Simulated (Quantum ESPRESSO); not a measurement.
# BaCoSO: parallel and opposed starts

Wanted: the moments of BaCoSO and the energy of each order that was tried.

Main program and level: Quantum ESPRESSO 7.5; PBEsol; plane waves with GBRV 1.5 PBEsol potentials, no spin-orbit coupling.

Experimental background.

For BaCoSO, orthorhombic, BaZnSO type (powder from earlier work), “Magnetic and Electronic Properties of Single-Crystalline BaCoSO” (2019, arxiv:1911.03076) quotes earlier work: moment (Co ordered moment, earlier neutron powder diffraction) 2.75 ± 0.02 μB [Literature value quoted for comparison; measurement temperature not stated; this work's …].

### Step 1. Set-up

The structure is orthorhombic, space group Cmcm (No. 63). Conventional cell: a = 4.035 Å, b = 12.914 Å, c = 6.180 Å, α = 90.00°, β = 90.00°, γ = 90.00°. Ba has 4 O at 2.93 Å and 5 S at 3.24 to 3.93 Å and 7 Co at 3.36 to 3.77 Å nearest. Nearest to Co lie 2 O at 1.97 Å and 2 S at 2.37 Å. S has 2 Co at 2.37 Å and 5 Ba at 3.24 to 3.93 Å nearest. Nearest to O lie 2 Co at 1.97 Å and 4 Ba at 2.93 Å. Farther neighbours and most contacts between anions are not listed.

The cell comes from Materials Project 2023-11-01, a database of computed structures, and need not be the stable phase.

### Step 2. Run 1, typed as ferro ++

The signs are those of the starting moments on the seeded atoms, the atoms that are given a moment.

The input, pw.in:

```
&CONTROL
  calculation = 'scf'
  prefix = 'pwscf'
  outdir = './tmp'
  pseudo_dir = './pseudo'
  disk_io = 'nowf'
/
&SYSTEM
  ibrav = 0
  nat = 8
  ntyp = 4
  ecutwfc = 40
  ecutrho = 280
  nbnd = 54
  occupations = 'smearing'
  smearing = 'fd'
  degauss = 0.00367493
  nspin = 2
  starting_magnetization(1) = 0
  starting_magnetization(2) = 0.1765
  starting_magnetization(3) = 0
  starting_magnetization(4) = 0
/
&ELECTRONS
  conv_thr = 1.6d-08
  electron_maxstep = 150
  mixing_beta = 0.3
/
ATOMIC_SPECIES
Ba    137.3270 ba_pbesol_v1.uspp.F.UPF
Co     58.9332 co_pbesol_v1.2.uspp.F.UPF
S      32.0600 s_pbesol_v1.4.uspp.F.UPF
O      15.9990 o_pbesol_v1.2.uspp.F.UPF
CELL_PARAMETERS angstrom
   2.0177100000   -6.4568970000    0.0000000000
   2.0177100000    6.4568970000    0.0000000000
   0.0000000000    0.0000000000    6.1795440000
ATOMIC_POSITIONS crystal
Ba      0.6136220000    0.3863780000    0.2500000000
Ba      0.3863780000    0.6136220000    0.7500000000
Co      0.9056390000    0.0943610000    0.2500000000
Co      0.0943610000    0.9056390000    0.7500000000
S       0.3095670000    0.6904330000    0.2500000000
S       0.6904330000    0.3095670000    0.7500000000
O       0.0000000000    0.0000000000    0.5000000000
O       0.0000000000    0.0000000000    0.0000000000
K_POINTS automatic
6 6 6 0 0 0
```

The run is started by

```
OMP_NUM_THREADS=1 mpirun -n 4 pw.x -nk 4 -in pw.in > pw.out
```

What it wrote:

```text
Program PWSCF v.7.5 starts

     Message from routine setup:
     using ibrav=0 with symmetry is DISCOURAGED, use correct ibrav instead

     K-points division:     npool     =       4
     Subspace diagonalization in iterative solution of the eigenvalue problem:

     G-vector sticks info
     --------------------
     sticks:   dense  smooth     PW     G-vecs:    dense   smooth      PW
     Sum        2077    1187    379                85979    37137    6833

     Using Slab Decomposition

     bravais-lattice index     =            0
     lattice parameter (alat)  =      12.7836  a.u.
     unit-cell volume          =    1086.5898 (a.u.)^3
     number of atoms/cell      =            8
     number of atomic types    =            4
     number of electrons       =        78.00
     number of Kohn-Sham states=           54
     kinetic-energy cutoff     =      40.0000  Ry
     charge density cutoff     =     280.0000  Ry
     scf convergence threshold =      1.6E-08
     mixing beta               =       0.3000
     number of iterations used =            8  plain     mixing
     Exchange-correlation= SLA  PW   PSX  PSC
                           (   1   4  10   8   0   0   0)

     celldm(1)=  12.783641  celldm(2)=   0.000000  celldm(3)=   0.000000
     celldm(4)=   0.000000  celldm(5)=   0.000000  celldm(6)=   0.000000

     crystal axes: (cart. coord. in units of alat)
               a(1) = (   0.298266  -0.954483   0.000000 )
               a(2) = (   0.298266   0.954483   0.000000 )
               a(3) = (   0.000000   0.000000   0.913484 )

     reciprocal axes: (cart. coord. in units 2 pi/alat)
               b(1) = (  1.676359 -0.523844  0.000000 )
               b(2) = (  1.676359  0.523844 -0.000000 )
               b(3) = ( -0.000000  0.000000  1.094710 )

     PseudoPot. # 1 for Ba read from file:
     ba_pbesol_v1.uspp.F.UPF
     Pseudo is Ultrasoft + core correction, Zval = 10.0
     Generated by new atomic code, or converted to UPF format
     Using radial grid of  907 points,  7 beta functions with:
                l(1) =   0
                l(2) =   0
                l(3) =   1
                l(4) =   1
                l(5) =   2
                l(6) =   2
                l(7) =   3
     Q(r) pseudized with  6 coefficients,  rinner =    1.700   1.700   1.700
                                                       1.700   1.700   1.700
                                                       1.700

     PseudoPot. # 2 for Co read from file:
     co_pbesol_v1.2.uspp.F.UPF
     Pseudo is Ultrasoft + core correction, Zval = 17.0
     Generated by new atomic code, or converted to UPF format
     Using radial grid of  863 points,  6 beta functions with:
                l(1) =   0
                l(2) =   0
                l(3) =   1
                l(4) =   1
                l(5) =   2
                l(6) =   2
     Q(r) pseudized with  8 coefficients,  rinner =    1.200   1.200   1.200
                                                       1.200   1.200

     PseudoPot. # 3 for S  read from file:
     s_pbesol_v1.4.uspp.F.UPF
     Pseudo is Ultrasoft + core correction, Zval =  6.0
     Generated by new atomic code, or converted to UPF format
     Using radial grid of  907 points,  6 beta functions with:
                l(1) =   0
                l(2) =   0
                l(3) =   1
                l(4) =   1
                l(5) =   2
                l(6) =   2
     Q(r) pseudized with  8 coefficients,  rinner =    1.300   1.300   1.300
                                                       1.300   1.300

     PseudoPot. # 4 for O  read from file:
     o_pbesol_v1.2.uspp.F.UPF
     Pseudo is Ultrasoft + core correction, Zval =  6.0
     Generated by new atomic code, or converted to UPF format
     Using radial grid of  737 points,  5 beta functions with:
                l(1) =   0
                l(2) =   0
                l(3) =   1
                l(4) =   1
                l(5) =   2
     Q(r) pseudized with  8 coefficients,  rinner =    0.900   0.900   0.900
                                                       0.900   0.900

     atomic species   valence    mass     pseudopotential
     Ba               10.00   137.32700     Ba( 1.00)
     Co               17.00    58.93320     Co( 1.00)
     S                 6.00    32.06000     S ( 1.00)
     O                 6.00    15.99900     O ( 1.00)

     Starting magnetic structure
     atomic species   magnetization
     Ba              0.000
     Co              0.176
     S               0.000
     O               0.000

      8 Sym. Ops., with inversion, found ( 4 have fractional translation)

   Cartesian axes

     site n.     atom                  positions (alat units)
         1        Ba     tau(   1) = (   0.2982655  -0.2169005   0.2283709  )
         2        Ba     tau(   2) = (   0.2982655   0.2169005   0.6851127  )
         3        Co     tau(   3) = (   0.2982655  -0.7743510   0.2283709  )
         4        Co     tau(   4) = (   0.2982655   0.7743510   0.6851127  )
         5        S      tau(   5) = (   0.2982655   0.3635301   0.2283709  )
         6        S      tau(   6) = (   0.2982655  -0.3635301   0.6851127  )
         7        O      tau(   7) = (   0.0000000   0.0000000   0.4567418  )
         8        O      tau(   8) = (   0.0000000   0.0000000   0.0000000  )

     number of k points=    52  Fermi-Dirac smearing, width (Ry)=  0.0037
                       cart. coord. in units 2pi/alat
        k(    1) = (   0.0000000   0.0000000   0.0000000), wk =   0.0046296
        k(    2) = (   0.0000000   0.0000000   0.1824517), wk =   0.0092593
        k(    3) = (   0.0000000   0.0000000   0.3649035), wk =   0.0092593
        k(    4) = (   0.0000000   0.0000000  -0.5473552), wk =   0.0046296
        k(    5) = (   0.2793931   0.0873073   0.0000000), wk =   0.0185185
        [... 47 further k-points ...]

     Dense  grid:    85979 G-vectors     FFT dimensions: (  72,  72,  64)

     Smooth grid:    37137 G-vectors     FFT dimensions: (  54,  54,  48)

     Check: negative core charge=   -0.000013
     Generating pointlists ...
     new r_m :   0.1789 (alat units)  2.2874 (a.u.) for type    1
     new r_m :   0.1200 (alat units)  1.5338 (a.u.) for type    2
     new r_m :   0.1444 (alat units)  1.8464 (a.u.) for type    3
     new r_m :   0.1200 (alat units)  1.5338 (a.u.) for type    4

     Initial potential from superposition of free atoms

     starting charge      75.9723, renormalised to      78.0000

     negative rho (up, down):  9.869E-02 9.870E-02
     Starting wfcs are   68 randomized atomic wfcs

     Self-consistent Calculation

     iteration #  1     ecut=    40.00 Ry     beta= 0.30
     Davidson diagonalization with overlap
     ethr =  1.00E-02,  avg # of iterations =  3.2

     negative rho (up, down):  9.387E-02 9.244E-02

     total energy              =    -845.49271855 Ry
     estimated scf accuracy    <      11.86108820 Ry

     total magnetization       =     6.47 Bohr mag/cell
     absolute magnetization    =     7.66 Bohr mag/cell

     iteration #  2     ecut=    40.00 Ry     beta= 0.30
     Davidson diagonalization with overlap
     ethr =  1.00E-02,  avg # of iterations =  2.8

     negative rho (up, down):  9.296E-02 9.169E-02

     total energy              =    -848.28076308 Ry
     estimated scf accuracy    <      24.46376189 Ry

     total magnetization       =     0.65 Bohr mag/cell
     absolute magnetization    =     0.71 Bohr mag/cell

     iteration #  3     ecut=    40.00 Ry     beta= 0.30
     Davidson diagonalization with overlap
     ethr =  1.00E-02,  avg # of iterations =  2.0

     negative rho (up, down):  9.209E-02 9.100E-02

     total energy              =    -849.86622653 Ry
     estimated scf accuracy    <       0.67615965 Ry

     total magnetization       =     5.46 Bohr mag/cell
     absolute magnetization    =     5.48 Bohr mag/cell

     [... further iterations left out ...]

     iteration # 12     ecut=    40.00 Ry     beta= 0.30
     Davidson diagonalization with overlap
     ethr =  7.02E-09,  avg # of iterations =  2.0

     negative rho (up, down):  8.828E-02 8.815E-02

     total energy              =    -849.91919014 Ry
     estimated scf accuracy    <       0.00000064 Ry

     total magnetization       =     6.00 Bohr mag/cell
     absolute magnetization    =     6.11 Bohr mag/cell

     iteration # 13     ecut=    40.00 Ry     beta= 0.30
     Davidson diagonalization with overlap
     ethr =  8.16E-10,  avg # of iterations =  3.2

     negative rho (up, down):  8.828E-02 8.816E-02

     total energy              =    -849.91919042 Ry
     estimated scf accuracy    <       0.00000017 Ry

     total magnetization       =     6.00 Bohr mag/cell
     absolute magnetization    =     6.11 Bohr mag/cell

     iteration # 14     ecut=    40.00 Ry     beta= 0.30
     Davidson diagonalization with overlap
     ethr =  2.21E-10,  avg # of iterations =  2.1

     negative rho (up, down):  8.829E-02 8.816E-02

     total energy              =    -849.91919046 Ry
     estimated scf accuracy    <       0.00000004 Ry

     total magnetization       =     6.00 Bohr mag/cell
     absolute magnetization    =     6.11 Bohr mag/cell

     iteration # 15     ecut=    40.00 Ry     beta= 0.30
     Davidson diagonalization with overlap
     ethr =  5.20E-11,  avg # of iterations =  3.1

     negative rho (up, down):  8.829E-02 8.816E-02

     Magnetic moment per site  (integrated on atomic sphere of radius R)
     atom   1 (R=0.179)  charge=  7.0452  magn= -0.0031
     atom   2 (R=0.179)  charge=  7.0452  magn= -0.0031
     atom   3 (R=0.120)  charge= 14.2450  magn=  2.2471
     atom   4 (R=0.120)  charge= 14.2450  magn=  2.2471
     atom   5 (R=0.144)  charge=  3.9732  magn=  0.1589
     atom   6 (R=0.144)  charge=  3.9732  magn=  0.1589
     atom   7 (R=0.120)  charge=  5.3028  magn=  0.3068
     atom   8 (R=0.120)  charge=  5.3028  magn=  0.3068

     End of self-consistent calculation

     Number of k-points >= 100: set verbosity='high' to print the bands.

     the Fermi energy is     9.0435 ev

!    total energy              =    -849.91919049 Ry
     estimated scf accuracy    <       0.00000001 Ry
     smearing contrib. (-TS)   =      -0.00297318 Ry
     internal energy E=F+TS    =    -849.91621730 Ry

     The total energy is F=E-TS. E is the sum of the following terms:
     one-electron contribution =    -609.10130450 Ry
     hartree contribution      =     338.61620160 Ry
     xc contribution           =    -150.93311719 Ry
     ewald contribution        =    -428.49799722 Ry

     total magnetization       =     6.00 Bohr mag/cell
     absolute magnetization    =     6.11 Bohr mag/cell

     convergence has been achieved in  15 iterations

=------------------------------------------------------------------------------=
   JOB DONE.
=------------------------------------------------------------------------------=
```

It took 6.8 min on 4 MPI ranks of Intel Xeon Platinum 8488C (Sapphire Rapids), shared host; peak memory 1.5 GiB.

Spin moment in the atom's sphere by atom:

| atom | spin moment in the atom's sphere (μB) |
| --- | --- |
| Ba1 | 0.00 |
| Ba2 | 0.00 |
| Co3 | 2.25 |
| Co4 | 2.25 |
| S5 | 0.16 |
| S6 | 0.16 |
| O7 | 0.31 |
| O8 | 0.31 |

This step gave:

- smearing term TS: 0.04045 eV
- magnetization: 5.999 μB
- absolute magnetization: 6.111 μB
- final state: ferromagnetic

(Part 1 of 2 ends here.)

[Logs and program files are shortened in this print: banners, set-up blocks, solver, clock and traceback lines can be left out without a mark of their own.]

[Logs are printed without paths, hosts, clocks, repeated set-up lines and the standing remarks that a program may print on its own settings, such as how far it seeks lower states.]

[Hosts, paths, dates, database ids (printed as entryN), source tags and the programs' standing remarks are cut or masked in the printed files.]

[Where a cell is said to come from a database of computed structures, the database is the Materials Project.]
